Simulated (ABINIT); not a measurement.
A series of runs on AlN (P6_3mc).

The database entry behind the starting cell differs from later determinations by our own check (inner coordinate u about 0.002 short), so it need not match the best structure at ambient conditions.

It takes space group P6_3mc (No. 186, hexagonal). Conventional cell: a = 3.113 Å, b = 3.113 Å, c = 4.981 Å, α = 90.00°, β = 90.00°, γ = 120.00°. Al has 4 N at 1.89 Å nearest. N has 4 Al at 1.89 Å nearest. Farther neighbours and most contacts between anions are not listed.

```xyz
4
Lattice="3.1130 0.0000 0.0000 -1.5565 2.6959 0.0000 0.0000 0.0000 4.9810" Properties=species:S:1:pos:R:3 pbc="T T T"
Al    0.0000    1.7973    0.0000
Al    1.5565    0.8986    2.4905
N     0.0000    1.7973    1.8928
N     1.5565    0.8986    4.3833
```

The cell and positions come from the Crystallography Open Database and are kept as given unless a step says otherwise.

G0W0 on PBE (6×6×4 mesh, Godby-Needs plasmon pole), bands and screening cutoff raised together. Program: ABINIT 10.8.3.

```csv
run,1000 / bands,G0W0 gap (eV)
"360 bands, screening to 300.4 eV",2.778,5.657
"158 bands, screening to 170.3 eV",6.329,5.603
"102 bands, screening to 125.2 eV",9.804,5.526
```

Fit the values against 1000 / bands by a straight line and predict the withheld run, 237 bands, screening to 225.3 eV (1000 / bands = 4.219). How good is the prediction?

Least squares: the means are x = 6.304 and y = 5.595 eV; Σ(x − x̄)(y − ȳ) = -0.4599 and Σ(x − x̄)² = 24.68, so the slope is -0.01863.

G0W0: 5.713 −0.01863 x eV, with an r.m.s. residual of 0.006 eV. It predicts 5.634 eV; the run gave 5.635 eV, a miss of +0.001 eV, 1 % of the range of the series. The prediction is good.

The intercept estimates the gap at the basis limit on this mesh.

Limits: not at the basis limit.

Measured cost of this study's runs, whether or not they are used above (ABINIT, PBE, AlN, 4 atoms, k-mesh 6×6×4, cutoff 36 Ha), all on 4 MPI ranks of Arm Neoverse V1, shared host:

| run | bands | screening cutoff | frequencies | wall time |
| --- | --- | --- | --- | --- |
| SCF | – | – | – | 8.5 s |
| states at fixed density | 775 | – | – | 2.1 min |
| screening | 102 | 4.6 Ha | plasmon pole | 76 s |
| G0W0 self-energy | 102 | 4.6 Ha | plasmon pole | 17 s |
| screening | 158 | 6.3 Ha | plasmon pole | 2.5 min |
| G0W0 self-energy | 158 | 6.3 Ha | plasmon pole | 54 s |
| screening | 237 | 8.3 Ha | plasmon pole | 6.8 min |
| G0W0 self-energy | 237 | 8.3 Ha | plasmon pole | 2.6 min |
| screening | 360 | 11 Ha | plasmon pole | 17 min |
| G0W0 self-energy | 360 | 11 Ha | plasmon pole | 9.8 min |

Each time is that of one step. Some steps read the files of earlier runs, which need not all be listed here.

[Paths, hosts, dates, memory and timing lines, banners, echoed tables and standing remarks are left out of the program output.]

[Logs are printed without paths, hosts, clocks, repeated set-up lines and the standing remarks that a program may print on its own settings, such as how far it seeks lower states.]

[Runs of the session that timed out or met a known fault of the program may be left out.]

[Hosts, paths, dates, database ids (printed as entryN), source tags and the programs' standing remarks are cut or masked in the printed files.]

[G0W0 gaps are taken among the corrected bands and points alone; a level outside them can change the order at an edge.]

[Where the unnamed code stands beside ABINIT at settings called matched, ABINIT's density can come from a denser mesh and the files from another edition; pairs whose starting gaps differed by over 0.03 eV were left out, so agreement reads better than it is.]
